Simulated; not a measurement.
**MnSi (P2_13): phonons up a ladder of methods**

Which level is worth its cost for the vibrations of MnSi (P2_13)?

Main program and level: unnamed code; DFT PBEsol, scalar-relativistic, plane waves, PAW, in the first sound run; inputs show where later runs differ.

**What experiment says.**

For MnSi, cubic B20 (cleaved single crystal, RRR about 100, 17 K), “A Raman study of the temperature and magnetic field dependence of electronic and lattice properties in MnSi” (2014, arxiv:1401.2003) gives, by Raman scattering, 532.3 nm: Raman mode (E (lower)) 196.9 ± 0.2 cm⁻¹ [measured in the helimagnetic phase below TC]; Raman mode (E (upper)) 323.4 ± 0.2 cm⁻¹ [measured in the helimagnetic phase below TC].

The database entry behind the starting cell differs from later determinations by our own check (0.1 to 0.3 % short, probably kX units), so it need not match the best structure at ambient conditions.

### Step 1. Set-up

It takes space group P2_13 (No. 198, cubic). The conventional cell has a = 4.548 Å, b = 4.548 Å, c = 4.548 Å, α = 90.00°, β = 90.00°, γ = 90.00°. Mn has 7 Si at 2.30 to 2.53 Å nearest. Si has 7 Mn at 2.30 to 2.53 Å nearest. Farther neighbours are not listed.

As a file:

```cif
data_structure
_symmetry_space_group_name_H-M 'P2_13'
_symmetry_Int_Tables_number 198
_cell_length_a 4.5480
_cell_length_b 4.5480
_cell_length_c 4.5480
_cell_angle_alpha 90.000
_cell_angle_beta 90.000
_cell_angle_gamma 90.000
_cell_volume 94.07
loop_
_atom_site_label
_atom_site_type_symbol
_atom_site_symmetry_multiplicity
_atom_site_Wyckoff_symbol
_atom_site_fract_x
_atom_site_fract_y
_atom_site_fract_z
_atom_site_occupancy
Mn1 Mn 4 a 0.13800 0.13800 0.13800 1
Si1 Si 4 a 0.84600 0.84600 0.84600 1
```

### Step 2. Rough relaxation

The start is far from rest, so a relaxation with loose tolerances brings it close first.

Input file input.yaml:

```yaml
crystal:
  lattice:
    - [4.548, 0.0, 0.0]
    - [0.0, 4.548, 0.0]
    - [0.0, 0.0, 4.548]
  atoms:
    - { symbol: Mn, position: [0.138, 0.138, 0.138], spin: 1.11 }
    - { symbol: Mn, position: [0.362, 0.862, 0.638], spin: 1.11 }
    - { symbol: Mn, position: [0.638, 0.362, 0.862], spin: 1.11 }
    - { symbol: Mn, position: [0.862, 0.638, 0.362], spin: 1.11 }
    - { symbol: Si, position: [0.846, 0.846, 0.846] }
    - { symbol: Si, position: [0.654, 0.154, 0.346] }
    - { symbol: Si, position: [0.346, 0.654, 0.154] }
    - { symbol: Si, position: [0.154, 0.346, 0.654] }
kpoints:
  mp_grid: { grid: [4, 4, 4] }
hamiltonian:
  xc: pbesol
scf:
  occupations: { method: gaussian, width: 0.1 }
output:
  forces: true
  stress: true
  eigenvalues: true
  populations: true
magnetization:
  spin_polarized: true
relax:
  adjacent_minimum: "off"
  f_tol: 0.05
  max_steps: 80
  cell: { stress_tol: 0.5 }
```

Started as:

```
> dft run input.yaml --threads 16 --pin off --max-ram 61440MiB --backend cuda --events-out ev --progress --plain --runs-dir out
```

Numbers of over 12 decimals in the logs are rounded to 6 here.

Output:

```text
The last accepted step is kept in <dir> (removed where the run ends without a failure and the disk answers)
Engine: dft, aarch64-unknown-linux-gnu
Pseudopotentials: kind: paw
Pseudopotential: Mn, paw, valence charge 15, recommended cutoff 420 eV (normal), Mn.paw
Pseudopotential: Si, paw, valence charge 4, recommended cutoff 420 eV (normal), Si.paw
Functional definition: PBEsol
  exchange = pbesol_x
  correlation = pbesol_c
concurrent solve slots: 12 of 16 are kept, ahead of what memory takes: no pass of the eigensolver takes more rounds on 12
[...]
- { symbol: Si, position: [0.845496, 0.845496, 0.845496] }
    - { symbol: Si, position: [0.654504, 0.154504, 0.345496] }
    - { symbol: Si, position: [0.345496, 0.654504, 0.154504] }
    - { symbol: Si, position: [0.154504, 0.345496, 0.654504] }
--- Löwdin populations: 8 sites ---
  site symbol       q [e]    m [muB]
     0     Mn     14.7050     1.0504
     1     Mn     14.7050     1.0504
     2     Mn     14.7050     1.0504
     3     Mn     14.7050     1.0504
     4     Si      4.0556    -0.0824
     5     Si      4.0556    -0.0824
     6     Si      4.0556    -0.0824
     7     Si      4.0556    -0.0824
  spilling = 0.012595 (of n_electrons = 76.000000)
```

Run time: 3.3 s. Hardware: 1 × NVIDIA GB200 with 16 threads of Arm Neoverse V2, shared host; peak memory 1.1 GiB.

The steps of the relaxation:

| step | energy less that of the first step (eV) | largest force component (eV/Å) | pressure (GPa) | volume (Å³) |
| --- | --- | --- | --- | --- |
| 1 | 0.0000 | 0.1603 | -10.64 | 94.07 |
| 2 | -0.1479 | 0.0855 | -3.56 | 90.85 |
| 3 | -0.1655 | 0.0032 | 0.32 | 89.36 |
| 4 | -0.1644 | 0.0032 | 0.31 | 89.36 |

The log counts 1 steps on a newly chosen plane-wave basis, not all of them marked here; energy and pressure can jump at such steps.

Forces are held to the 12 operations that the run works with; a distortion that breaks them can't arise in this run.

| conventional cell, symmetrised | before | after | change |
| --- | --- | --- | --- |
| a (Å) | 4.548 | 4.471 | -1.7 % |
| b (Å) | 4.548 | 4.471 | -1.7 % |
| c (Å) | 4.548 | 4.471 | -1.7 % |
| volume (Å³/atom) | 11.76 | 11.17 | -5.0 % |

Numbers from this step:

- magnetization: 3.875 μB
- absolute magnetization: 4.372 μB
- site moments: 0.9582, 0.9582, 0.9582, 0.9582, -0.03115, -0.03115, -0.03115, -0.03115 μB
- pressure: 0.3056 GPa
- volume per atom: 11.17 Å³
- gap on the k-mesh: 0 eV

In this step the volume went from 11.76 to 11.17 Å³/atom.

### Step 3. Bringing the structure to rest

The cell and atoms are relaxed, since residual forces and stress would shift the frequencies.

Input file input.yaml:

```yaml
crystal:
  lattice:
    - [4.4706854119, 0.0, 0.0]
    - [0.0, 4.4706854119, 0.0]
    - [0.0, 0.0, 4.4706854119]
  atoms:
    - { symbol: Mn, position: [0.1371017508, 0.1371017508, 0.1371017508], spin: 1.05 }
    - { symbol: Mn, position: [0.3628982492, 0.8628982492, 0.6371017508], spin: 1.05 }
    - { symbol: Mn, position: [0.6371017508, 0.3628982492, 0.8628982492], spin: 1.05 }
    - { symbol: Mn, position: [0.8628982492, 0.6371017508, 0.3628982492], spin: 1.05 }
    - { symbol: Si, position: [0.8454960211, 0.8454960211, 0.8454960211] }
    - { symbol: Si, position: [0.6545039789, 0.1545039789, 0.3454960211] }
    - { symbol: Si, position: [0.3454960211, 0.6545039789, 0.1545039789] }
    - { symbol: Si, position: [0.1545039789, 0.3454960211, 0.6545039789] }
kpoints:
  mp_grid: { grid: [8, 8, 8] }
hamiltonian:
  xc: pbesol
scf:
  occupations: { method: gaussian, width: 0.1 }
output:
  forces: true
  stress: true
  eigenvalues: true
  populations: true
magnetization:
  spin_polarized: true
relax:
  adjacent_minimum: "off"
  f_tol: 0.005
  max_steps: 80
  cell: { stress_tol: 0.05 }
```

Output:

```text
[...]
GPU FFT provider: cuFFT
GPU libraries: cuBLAS 13.8.1, cuFFT 12.4.0, cuSOLVER 12.3.2
[...]
Crystal: 8 atoms, lattice volume = 89.356 Å³
Basis set: ecut = 420 eV, 1743 PW (Γ), exchange–correlation on 60×60×60 points (8 copies of the dense FFT grid, shifted against one another)
[...]
--- Löwdin populations: 8 sites ---
  site symbol       q [e]    m [muB]
     0     Mn     14.7080     1.0007
     1     Mn     14.7080     1.0007
     2     Mn     14.7080     1.0007
     3     Mn     14.7080     1.0007
     4     Si      4.0534    -0.0817
     5     Si      4.0534    -0.0817
     6     Si      4.0534    -0.0817
     7     Si      4.0534    -0.0817
  spilling = 0.012559 (of n_electrons = 76.000000)
[key lines of the parts left out:]
SCF converged after 6 iterations
Magnetization: 3.6750 μB (39.8375 up, 36.1625 down)
Free energy (F): -17965.504076 eV
Fermi energy:    16.535903 eV
P = ⅓ Tr σ = -0.0001 GPa (-0.001 kbar)
```

Elapsed: 4 s, on 1 × NVIDIA GB200 with 16 threads; peak memory 1.1 GiB.

Little changed from the start: no atom moved by 0.005 Å and no cell edge by 0.1 %.

This step gave:

- magnetization: 3.675 μB
- absolute magnetization: 4.167 μB
- site moments: 0.9127, 0.9127, 0.9127, 0.9127, -0.03088, -0.03088, -0.03088, -0.03088 μB
- pressure: -1.38e-4 GPa

In this step the volume went from 11.17 to 11.17 Å³/atom.

### Step 4. Relaxing to small forces for the phonons

Phonons need a cell at rest on their own settings, so the relaxation is repeated with tight tolerances on forces and stress on the k mesh and occupations of the first response run.

Input file input.yaml:

```yaml
crystal:
  lattice:
    - [4.4707804587, 0.0, 0.0]
    - [0.0, 4.4707804587, 0.0]
    - [0.0, 0.0, 4.4707804587]
  atoms:
    - { symbol: Mn, position: [0.1370475765, 0.1370475765, 0.1370475765], spin: 1.0 }
    - { symbol: Mn, position: [0.3629524235, 0.8629524235, 0.6370475765], spin: 1.0 }
    - { symbol: Mn, position: [0.6370475765, 0.3629524235, 0.8629524235], spin: 1.0 }
    - { symbol: Mn, position: [0.8629524235, 0.6370475765, 0.3629524235], spin: 1.0 }
    - { symbol: Si, position: [0.8453678831, 0.8453678831, 0.8453678831] }
    - { symbol: Si, position: [0.6546321169, 0.1546321169, 0.3453678831] }
    - { symbol: Si, position: [0.3453678831, 0.6546321169, 0.1546321169] }
    - { symbol: Si, position: [0.1546321169, 0.3453678831, 0.6546321169] }
kpoints:
  mp_grid: { grid: [8, 8, 8] }
hamiltonian:
  xc: pbesol
scf:
  occupations: { method: gaussian, width: 0.15 }
output:
  forces: true
  stress: true
  eigenvalues: true
  populations: true
magnetization:
  spin_polarized: true
relax:
  adjacent_minimum: "off"
  f_tol: 0.001
  max_steps: 60
  cell: { stress_tol: 0.01 }
```

Output:

```text
[...]
GPU FFT provider: cuFFT
GPU libraries: cuBLAS 13.8.1, cuFFT 12.4.0, cuSOLVER 12.3.2
[...]
Crystal: 8 atoms, lattice volume = 89.361 Å³
Basis set: ecut = 420 eV, 1743 PW (Γ), exchange–correlation on 60×60×60 points (8 copies of the dense FFT grid, shifted against one another)
[...]
--- Löwdin populations: 8 sites ---
  site symbol       q [e]    m [muB]
     0     Mn     14.7093     0.9785
     1     Mn     14.7093     0.9785
     2     Mn     14.7093     0.9785
     3     Mn     14.7093     0.9785
     4     Si      4.0523    -0.0804
     5     Si      4.0523    -0.0804
     6     Si      4.0523    -0.0804
     7     Si      4.0523    -0.0804
  spilling = 0.012551 (of n_electrons = 76.000000)
[key lines of the parts left out:]
SCF converged after 8 iterations
Magnetization: 3.5904 μB (39.7952 up, 36.2048 down)
Free energy (F): -17965.520015 eV
Fermi energy:    16.541970 eV
P = ⅓ Tr σ = 0.0000 GPa (0.000 kbar)
```

It took 4.2 s on 1 × NVIDIA GB200 with 16 threads; peak memory 1.1 GiB; 16 s of CPU time.

Little changed from the start: no atom moved by 0.005 Å and no cell edge by 0.1 %.

Numbers from this step:

* magnetization: 3.590 μB
* absolute magnetization: 4.073 μB
* site moments: 0.8923, 0.8923, 0.8923, 0.8923, -0.03035, -0.03035, -0.03035, -0.03035 μB
* pressure: 4.42e-5 GPa

The largest force component left is 0.015 meV/Å and the pressure is 0.000 GPa, within the tolerances set. The cell now holds 11.17 Å³/atom.

### Step 5. Phonons at this level, level PBEsol, PAW

Phonons at the base level, against which the other rungs are read.

Input file input.yaml:

```yaml
crystal:
  lattice:
    - [4.47020341, 0.0, 0.0]
    - [0.0, 4.47020341, 0.0]
    - [0.0, 0.0, 4.47020341]
  atoms:
    - { symbol: Mn, position: [0.1370917753, 0.1370917753, 0.1370917753], spin: 0.98 }
    - { symbol: Mn, position: [0.3629082247, 0.8629082247, 0.6370917753], spin: 0.98 }
    - { symbol: Mn, position: [0.6370917753, 0.3629082247, 0.8629082247], spin: 0.98 }
    - { symbol: Mn, position: [0.8629082247, 0.6370917753, 0.3629082247], spin: 0.98 }
    - { symbol: Si, position: [0.8453578294, 0.8453578294, 0.8453578294] }
    - { symbol: Si, position: [0.6546421706, 0.1546421706, 0.3453578294] }
    - { symbol: Si, position: [0.3453578294, 0.6546421706, 0.1546421706] }
    - { symbol: Si, position: [0.1546421706, 0.3453578294, 0.6546421706] }
kpoints:
  mp_grid: { grid: [8, 8, 8] }
hamiltonian:
  xc: pbesol
scf:
  occupations: { method: gaussian, width: 0.15 }
output:
  eigenvalues: true
  populations: true
magnetization:
  spin_polarized: true
phonons:
  method: dfpt
```

Output:

```text
[...]
Crystal: 8 atoms, lattice volume = 89.327 Å³
Basis set: ecut = 420 eV, 1743 PW (Γ), exchange–correlation on 60×60×60 points (8 copies of the dense FFT grid, shifted against one another)
Bands: 48, of which v1, the nominal top of the filled ones, is band 38 counted from 1 (37 counted from 0)
Symmetry: 12 space group operations
[...]
k-points: 45 of 512 (time reversal used)
[...]
Starting moments: Σ|m| = 3.92 μB on 4 of 8 sites
[...]
GPU buffer pool allocated for 27000 grid points (all kernels)
[...]
SCF 1 converged in 12 iterations: F = -17965.520015 eV  dr2 = 4.49e-9
[...]
a single point of the input's cell can leave the moments in the input for a lower state (scf.lower_state_search): this run first made a single point of its cell. This run's own SCFs start from the density of the state that the single point found, with the moments in the input. The single point stayed on the moments in the input.
[...]
GPU FFT provider: cuFFT
GPU libraries: cuBLAS 13.8.1, cuFFT 12.4.0, cuSOLVER 12.3.2
[...]
k-points: 260 of 512 (irreducible under 1 space group operation, time reversal used)
[...]
Stability of the state it starts from, as read at its close in the collinear treatment: not read negative (Ritz values of 1 − χ₀K, real part plus size of imaginary part, from 0.58 to 0.89, by its mixing steps under the symmetry group of the SCF that read it); its run was given moments
[...]
GPU buffer pool allocated for 27000 grid points (all kernels)
[...]
SCF iter   5: F=-17965.520015 eV  HF=-17965.520015 eV  |F-HF|=0.00e0  |Δ(HF+E_count)|=  7.28e-12  Δρ=2.85e-8 (↑2.85e-8 ↓1.97e-8)  dr2=6.20e-13  dr2_m=3.95e-14  M=3.590 μB ∫|m|=4.073 μB  ethr=1.00e-12  ⟨swp⟩=4.8  Hψ=121838  notcnv=0
SCF 2 converged in 5 iterations: F = -17965.520015 eV  dr2 = 6.20e-13
[...]
NSCF: frozen V_eff on 45 k-points, pencils in batches of 32, up to order 192
[...]
NSCF: frozen V_eff on 45 k-points
[...]
DFPT response loops at q = (0, 0, 0) (fractional): preconditioner auto → Kerker (q_TF=auto, 2.656 Å⁻¹) (partly filled bands, converged f_vac=0.000); β = 1.00, the filter's whole step (`scf.mixing.beta` (0.30) is not read by the response loops under this deck's `scf.mixing.preconditioner`; to damp them name `kerker` or `kerker_dos`, under which they read `scf.mixing.beta`, and type it under 1.00, their step now; both keys bind the ground state too); Anderson in place of MSR1
SCF converged after 5 iterations
Magnetization: 3.5904 μB (39.7952 up, 36.2048 down)
Absolute magnetization: 4.0733 μB (∫|ρ↑−ρ↓|, with the PAW one-centre terms)
[...]
Per-site moments (μB) at R_I (Å): [(0.892261, 0.931749), (0.892261, 0.931749), (0.892261, 0.931749), (0.892261, 0.931749), (-0.030353, 0.931749), (-0.030353, 0.931749), (-0.030353, 0.931749), (-0.030353, 0.931749)]
Free energy (F): -17965.520015 eV
[...]
Internal energy: -17965.460801 eV  (E = F + TS)
E sigma→0 (E₀):  -17965.490408 eV
Entropy (-TS):   -0.059214 eV (-7.402 meV/atom)
Fermi energy:    16.541970 eV
[...]
--- Band table (eV; the first three rows and the last of 520) ---
  k-point 0 ↑: bands = [... 34 lower, 14.5823, 16.2656, 16.2656, 16.2656, 16.3553, 16.3553, 17.4358, 17.4358, ... 6 higher]
  k-point 1 ↑: bands = [... 34 lower, 14.8049, 16.1047, 16.1060, 16.3231, 16.3575, 16.4935, 17.2143, 17.3902, ... 6 higher]
  k-point 2 ↑: bands = [... 34 lower, 14.9365, 15.7761, 16.0188, 16.2278, 16.3726, 16.6236, 17.0226, 17.2596, ... 6 higher]
  k-point 259 ↓: bands = [... 34 lower, 16.5519, 16.5519, 16.7346, 16.7346, 16.7346, 16.7346, 17.8642, 17.8642, ... 6 higher]
--- Phonons (Γ-DFPT): 2 representative perturbations + reference (Σ response iterations 18) ---
  ASR residual: 7.870e-6 → 0.000e0 eV/Å²; symmetrization residual: 1.624e-11 eV/Å²
  ASR residual per site (eV/Å²): 7.87e-6 7.87e-6 7.87e-6 7.87e-6 1.92e-6 1.92e-6 1.92e-6 1.92e-6
  Γ frequencies (cm⁻¹): 0.00 0.00 0.00 214.58 214.58 219.44 219.44 219.44 258.49 258.49 258.49 292.97 342.71 342.71 342.71 347.12 347.12 355.74 355.74 355.74 421.03 480.51 480.51 480.51
  non-analytic LO–TO correction: not included (Born effective charges unavailable; polar crystals: no LO–TO splitting at Γ)
--- Löwdin populations: 8 sites ---
  site symbol       q [e]    m [muB]
     0     Mn     14.7093     0.9785
     1     Mn     14.7093     0.9785
     2     Mn     14.7093     0.9785
     3     Mn     14.7093     0.9785
     4     Si      4.0523    -0.0804
     5     Si      4.0523    -0.0804
     6     Si      4.0523    -0.0804
     7     Si      4.0523    -0.0804
  spilling = 0.012551 (of n_electrons = 76.000000)
```

Elapsed: 9 s, on 1 × NVIDIA GB200 with 16 threads; peak memory 3.7 GiB; 42 s of CPU time.

In the SCF lines HF is the Harris–Foulkes energy and dr2 the Hartree energy of the density residual, in eV; the loop may stop once dr2 is under the threshold and the program's other checks hold. Hψ counts applications of the Hamiltonian.

This step gave:

| Quantity | Value |
| --- | --- |
| sum-rule residual before enforcement | 7.87e-6 eV/Å² |
| point group | 23 |
| highest optical mode at the zone centre (no LO-TO term) | 480.5 cm⁻¹ |
| lowest optical zone-centre mode | 214.6 cm⁻¹ |

Patterns of degenerate modes are one choice out of their space. The modes at Γ (shares of kinetic energy by element, %):

| mode | frequency (cm⁻¹) | symmetry | Mn % | Si % |
| --- | --- | --- | --- | --- |
| 1 | 0.0 | acoustic | 66 | 34 |
| 2 | 0.0 | acoustic | 66 | 34 |
| 3 | 0.0 | acoustic | 66 | 34 |
| 4 | 214.6 | E | 50 | 50 |
| 5 | 214.6 | E | 50 | 50 |
| 6 | 219.4 | T | 66 | 34 |
| 7 | 219.4 | T | 66 | 34 |
| 8 | 219.4 | T | 66 | 34 |
| 9 | 258.5 | T | 76 | 24 |
| 10 | 258.5 | T | 76 | 24 |
| 11 | 258.5 | T | 76 | 24 |
| 12 | 293.0 | A | 97 | 3 |
| 13 | 342.7 | T | 42 | 58 |
| 14 | 342.7 | T | 42 | 58 |
| 15 | 342.7 | T | 42 | 58 |
| 16 | 347.1 | E | 50 | 50 |
| 17 | 347.1 | E | 50 | 50 |
| 18 | 355.7 | T | 26 | 74 |
| 19 | 355.7 | T | 26 | 74 |
| 20 | 355.7 | T | 26 | 74 |
| 21 | 421.0 | A | 3 | 97 |
| 22 | 480.5 | T | 23 | 77 |
| 23 | 480.5 | T | 23 | 77 |
| 24 | 480.5 | T | 23 | 77 |

Displacements in mode 5 (214.6 cm⁻¹), the largest set to 1:
```
Mn1  0.75 -0.37 -0.37
Mn2 -0.75  0.37 -0.37
Mn3  0.75  0.37  0.37
Mn4 -0.75 -0.37  0.37
Si5 -1.00  0.75  0.25
Si6  1.00 -0.75  0.25
Si7 -1.00 -0.75 -0.25
Si8  1.00  0.75 -0.25
```

Displacements in mode 11 (258.5 cm⁻¹), the largest set to 1:
```
Mn1 -0.01 -0.72  0.57
Mn2  1.00 -0.09 -0.48
Mn3  0.07 -0.05  1.00
Mn4 -0.94  0.59 -0.90
Si5  0.75  0.01 -0.79
Si6  0.12  0.69  0.60
Si7 -0.87 -0.42 -0.33
Si8 -0.24  0.26  0.15
```

Acoustic zeros apart, the lowest mode solved is real, 215 cm⁻¹.

(Continued in part 2 of 3.)

[Logs are printed without paths, hosts, clocks, repeated set-up lines and the standing remarks that a program may print on its own settings, such as how far it seeks lower states.]

[Hosts, paths, dates, database ids (printed as entryN), source tags and the programs' standing remarks are cut or masked in the printed files.]
